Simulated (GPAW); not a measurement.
# Dielectric function and optical constants of NaH

Wanted: where NaH starts to absorb, how strongly, and its refractive index.

Method: DFT, PBE, plane-wave PAW (GPAW data sets), scalar-relativistic, RPA, optical limit, in GPAW 26.7.0.

**1. The structure**

Symmetry: Fm-3m, No. 225, cubic system. Conventional cell: a = 4.880 Å, b = 4.880 Å, c = 4.880 Å, α = 90.00°, β = 90.00°, γ = 90.00°. Na has 6 H at 2.44 Å nearest. H has 6 Na at 2.44 Å nearest. Farther neighbours are not listed.

Coordinates:

```cif
data_structure
_symmetry_space_group_name_H-M 'P 1'
_symmetry_Int_Tables_number 1
_cell_length_a 3.4507
_cell_length_b 3.4507
_cell_length_c 3.4507
_cell_angle_alpha 60.000
_cell_angle_beta 60.000
_cell_angle_gamma 60.000
_cell_volume 29.05
loop_
_atom_site_label
_atom_site_type_symbol
_atom_site_fract_x
_atom_site_fract_y
_atom_site_fract_z
_atom_site_occupancy
Na1 Na 0.00000 0.00000 0.00000 1
H2 H 0.50000 0.50000 0.50000 1
```

**2. Dielectric function, RPA**

Transitions between filled and empty bands, summed over the zone, give the optical response, so mesh, band count and broadening shape it.

The induced potential is part of this response.

Contents of df.py:

```python
from gpaw.response.df import DielectricFunction

df = DielectricFunction('full.gpw', frequencies={'type': 'nonlinear', 'domega0': 0.03, 'omega2': 8},
                        ecut=50,
                        eta=0.15,
                        nbands=20,
                        txt='df.txt')
for direction in ['x']:
    df.get_dielectric_function(xc='RPA', direction=direction, filename=f'df_{direction}.csv')
```

Started as:

```
OMP_NUM_THREADS=1 python df.py
```

Numbers of over 12 decimals in the logs are rounded to 6 here.

Log:

```text
Using integrator: PointIntegrator
NonLinearFrequencyDescriptor(from 0.000 to 65.973 eV, 499 points)
Nonperiodic BCs:  [False False False]
Using integrator: PointIntegrator
NonLinearFrequencyDescriptor(from 0.000 to 65.973 eV, 499 points)
Nonperiodic BCs:  [False False False]

Calculating chi0 body with:
    Ground state adapter containing:
    Number of spins: 1
    Number of kpoints: 1728
    Number of irreducible kpoints: 72
    Number of completely occupied states: 4
    Number of partially occupied states: 4

    Linear response parametrization:
    q_c: [0.0, 0.0, 0.0]
    Number of frequency points: 499
    Planewave cutoff: 50.0
    Number of bands: 20
    Number of planewaves: 15
    Broadening (eta): 0.15

Integrating chi0 body.

Symmetries of q_c:
    Direct symmetries (Uq -> q): 48
    Indirect symmetries (TUq -> q): 0
In total 48 allowed symmetries.

72 groups of equivalent kpoints. 95.833333% reduction.

Integral kind: spectral function

Calculating chi0 optical extensions with:
    Ground state adapter containing:
    Number of spins: 1
    Number of kpoints: 1728
    Number of irreducible kpoints: 72
    Number of completely occupied states: 4
    Number of partially occupied states: 4

    Linear response parametrization:
    Number of frequency points: 499
    Planewave cutoff: 50.0
    Number of bands: 20
    Number of planewaves: 15
    Broadening (eta): 0.15
Integrating chi0 head and wings.

Symmetries of q_c:
    Direct symmetries (Uq -> q): 48
    Indirect symmetries (TUq -> q): 0
In total 48 allowed symmetries.

72 groups of equivalent kpoints. 95.833333% reduction.

Integral kind: spectral function wings
```

Elapsed: 4.6 s, on 1 thread of Arm Neoverse V1, shared host; peak memory 0.17 GiB.

Numbers from this step:

| Property | Result |
| --- | --- |
| electronic dielectric constant ε∞, mean over x, y and z (by symmetry where fewer were run) | 2.811 |
| main peak of Im epsilon, first axis | 5.561 eV |
| centre of weight of the strongest loss peak in the window | 10.66 eV |

Some rows of df_x.csv (energy; Re and Im without local fields; Re and Im with them):

```text
0.000000, 3.113262, 0.000000, 2.811101, 0.000000
0.429336, 3.124947, 0.008241, 2.820262, 0.006458
0.878195, 3.163142, 0.017553, 2.850162, 0.013722
1.347938, 3.235200, 0.029027, 2.906383, 0.022593
1.840057, 3.354172, 0.044600, 2.998682, 0.034470
2.356191, 3.544427, 0.068252, 3.144971, 0.052173
2.898142, 3.856244, 0.109706, 3.381420, 0.082431
3.467895, 4.412848, 0.199788, 3.794128, 0.145891
4.067647, 5.631556, 0.501278, 4.662472, 0.346686
4.699832, 8.405931, 4.259930, 6.617216, 2.654652
5.367152, 2.657782, 9.452736, 4.190325, 6.587572
6.072622, -1.696971, 4.672618, -0.457148, 4.749544
6.819608, -1.668692, 2.080338, -1.324806, 2.424280
7.611886, -1.190531, 1.696831, -0.809651, 2.074042
8.453705, -0.248437, 0.829741, -0.116012, 0.875087
9.349861, -0.083223, 0.730664, 0.065137, 0.802722
10.305790, 0.221501, 0.723563, 0.430213, 0.715775
11.327680, 0.325616, 0.452200, 0.438620, 0.476753
12.422601, 0.425079, 0.237247, 0.466226, 0.271868
13.598673, 0.539542, 0.190247, 0.577591, 0.214532
```

Values under the direct gap are tails of Lorentzian lines. The Im ε, E ∥ x by photon energy; read off at these points:

```
photon energy (eV)  Im ε, E ∥ x
              0.00            0
              0.50      0.00755
              1.00       0.0159
              1.50       0.0259
              2.00       0.0392
              2.50       0.0587
              3.00       0.0905
              3.50        0.151
              4.00        0.307
              4.50         1.19
              5.00         4.83
              5.50         7.57
              5.56         7.80
              6.00         4.70
              6.50         3.25
              7.00         1.76
              7.50         2.22
              8.00         1.07
              8.50        0.882
              9.00        0.979
              9.50        0.731
             10.00        0.543
             10.50        0.667
             11.00        0.501
             11.50        0.478
             12.00        0.514
             12.50        0.275
             13.00        0.406
             13.50        0.208
```

Re ε, E ∥ x against photon energy:

```
photon energy (eV)  Re ε, E ∥ x
               0.0         2.81
               0.5         2.82
               1.0         2.86
               1.5         2.93
               2.0         3.04
               2.5         3.20
               3.0         3.44
               3.5         3.83
               4.0         4.52
               4.5         6.12
               5.0         6.23
               5.5         2.99
               6.0       -0.152
               6.5       -0.110
               7.0       -0.667
               7.5       -0.367
               8.0       -0.150
               8.5      -0.0375
               9.0      0.00298
               9.5       0.0937
              10.0        0.195
              10.5        0.223
              11.0        0.229
              11.5        0.376
              12.0        0.374
              12.5        0.494
              13.0        0.532
              13.5        0.536
```

The loss function −Im 1/ε at q → 0, E ∥ x has structure finer than the step of the table below, so its rows give means over 0.25 eV, whole bins alone (the curve runs from 0 to 14.0 eV). Peaks (eV: height): 10.026: 1.64, 11.029: 1.72, 12.181: 1.65, 13.254: 1.12.

Values under the direct gap are tails of Lorentzian lines. Loss function −Im 1/ε at q → 0, E ∥ x against energy loss; means over each step:

```
energy loss (eV)  loss function −Im 1/ε at q → 0, E ∥ x
            0.25                                 4.7e-4
            0.50                                 9.5e-4
            0.75                                0.00143
            1.00                                0.00194
            1.25                                0.00246
            1.50                                0.00302
            1.75                                0.00361
            2.00                                0.00425
            2.25                                0.00496
            2.50                                0.00574
            2.75                                0.00663
            3.00                                0.00765
            3.25                                0.00886
            3.50                                 0.0103
            3.75                                 0.0123
            4.00                                 0.0150
            4.25                                 0.0196
            4.50                                 0.0314
            4.75                                 0.0566
            5.00                                 0.0786
            5.25                                  0.103
            5.50                                  0.116
            5.75                                  0.163
            6.00                                  0.211
            6.25                                  0.268
            6.50                                  0.301
            6.75                                  0.290
            7.00                                  0.484
            7.25                                  0.513
            7.50                                  0.443
            7.75                                  0.559
            8.00                                  0.863
            8.25                                  0.810
            8.50                                   1.08
            8.75                                   1.00
            9.00                                   1.03
            9.25                                   1.21
            9.50                                   1.32
            9.75                                   1.39
           10.00                                   1.54
           10.25                                   1.12
           10.50                                   1.32
           10.75                                   1.37
           11.00                                   1.56
           11.25                                   1.25
           11.50                                   1.25
           11.75                                   1.10
           12.00                                   1.30
           12.25                                   1.37
           12.50                                  0.865
           12.75                                  0.760
           13.00                                  0.921
           13.25                                   1.04
           13.50                                  0.672
           13.75                                  0.511
```

Values under the direct gap are tails of Lorentzian lines. The Im ε, E ∥ x by photon energy; read off at these points:

```
photon energy (eV)  without local fields  with local fields
              0.00                     0                  0
              0.50               0.00964            0.00755
              1.00                0.0203             0.0159
              1.50                0.0333             0.0259
              2.00                0.0509             0.0392
              2.50                0.0770             0.0587
              3.00                 0.121             0.0905
              3.50                 0.208              0.151
              4.00                 0.440              0.307
              4.50                  1.85               1.19
              5.00                  7.88               4.83
              5.50                  9.59               7.57
              5.56                  9.05               7.80
              6.00                  4.82               4.70
              6.50                  3.36               3.25
              7.00                  1.68               1.76
              7.50                  2.03               2.22
              8.00                  1.05               1.07
              8.50                 0.856              0.882
              9.00                 0.891              0.979
              9.50                 0.667              0.731
             10.00                 0.506              0.543
             10.50                 0.568              0.667
             11.00                 0.407              0.501
             11.50                 0.415              0.478
             12.00                 0.396              0.514
             12.50                 0.246              0.275
             13.00                 0.335              0.406
             13.50                 0.174              0.208
```

The reflectivity at normal incidence, E ∥ x has structure finer than the step of the table below, so its rows give means over 0.25 eV, whole bins alone (the curve runs from 0 to 14.0 eV). Peaks (eV: height): 5.715: 35.7, 6.820: 37.9, 7.729: 37.2, 8.330: 25.1, 10.519: 11.2.

Reflectivity at normal incidence, E ∥ x against photon energy; means over each step:

```
photon energy (eV)  reflectivity at normal incidence, E ∥ x (%)
              0.25                                         6.40
              0.50                                         6.44
              0.75                                         6.51
              1.00                                         6.61
              1.25                                         6.73
              1.50                                         6.89
              1.75                                         7.10
              2.00                                         7.34
              2.25                                         7.64
              2.50                                         8.00
              2.75                                         8.44
              3.00                                         8.98
              3.25                                         9.65
              3.50                                         10.5
              3.75                                         11.6
              4.00                                         13.1
              4.25                                         15.2
              4.50                                         18.6
              4.75                                         21.9
              5.00                                         25.0
              5.25                                         27.1
              5.50                                         31.9
              5.75                                         35.1
              6.00                                         31.8
              6.25                                         32.1
              6.50                                         27.0
              6.75                                         35.7
              7.00                                         29.6
              7.25                                         21.7
              7.50                                         26.1
              7.75                                         34.6
              8.00                                         22.3
              8.25                                         22.9
              8.50                                         19.0
              8.75                                         15.1
              9.00                                         16.9
              9.25                                         16.2
              9.50                                         14.6
              9.75                                         13.4
             10.00                                         11.3
             10.25                                         7.21
             10.50                                         10.6
             10.75                                         9.05
             11.00                                         9.94
             11.25                                         6.19
             11.50                                         6.44
             11.75                                         5.19
             12.00                                         7.07
             12.25                                         6.82
             12.50                                         3.66
             12.75                                         2.84
             13.00                                         3.79
             13.25                                         4.69
             13.50                                         2.94
             13.75                                         1.77
```

From ε follow the optical constants at some laser and lamp lines:

```
wavelength (nm)     n      k  R (%)     1/α
           1550  1.69  0.004    6.5   34 µm
           1064  1.70  0.006    6.7   15 µm
            800  1.71  0.008    6.9  8.1 µm
            450  1.82  0.020    8.4  1.8 µm
            405  1.86  0.026    9.1  1.3 µm
            248  2.66  0.908   25.2   22 nm
            193  1.20  1.300   26.5   12 nm
```

Below the direct gap, k and the depth come from the tails of the Lorentzian lines, not from transitions.

Rows near the edge hang on the gap, which this functional as a rule makes too small, and phonon-assisted absorption is left out.

**3. Summary of results**

```
electronic dielectric constant ε∞, mean over x, y and z (by symmetry where fewer were run) (RPA) : 2.81
main peak of Im epsilon, first axis                                                              : 5.56 eV
centre of weight of the strongest loss peak in the window, first axis                            : 10.7 eV
```

At this level (PBE, RPA) NaH has ε∞ = 2.81 and n = 1.69 at 1550 nm, and Im ε peaks at 5.6 eV. Local fields change the static value along x from 3.11 to 2.81 (-10 %). Distinct maxima of Im ε, read by a parabola through the highest points, lie at 5.56 eV (7.8), 6.64 eV (3.7) and 7.52 eV (2.2). Excitons and phonon-assisted transitions are missing; PBE gaps are as a rule too small, which pulls the onset down and ε∞ up. The sum runs over mesh points, so small or evenly spaced maxima can still be ripples of the mesh.

[Machine, clock and banner lines and Python warnings are left out of the logs.]

[Logs are printed without paths, hosts, clocks, repeated set-up lines and the standing remarks that a program may print on its own settings, such as how far it seeks lower states.]

[Hosts, paths, dates, database ids (printed as entryN), source tags and the programs' standing remarks are cut or masked in the printed files.]
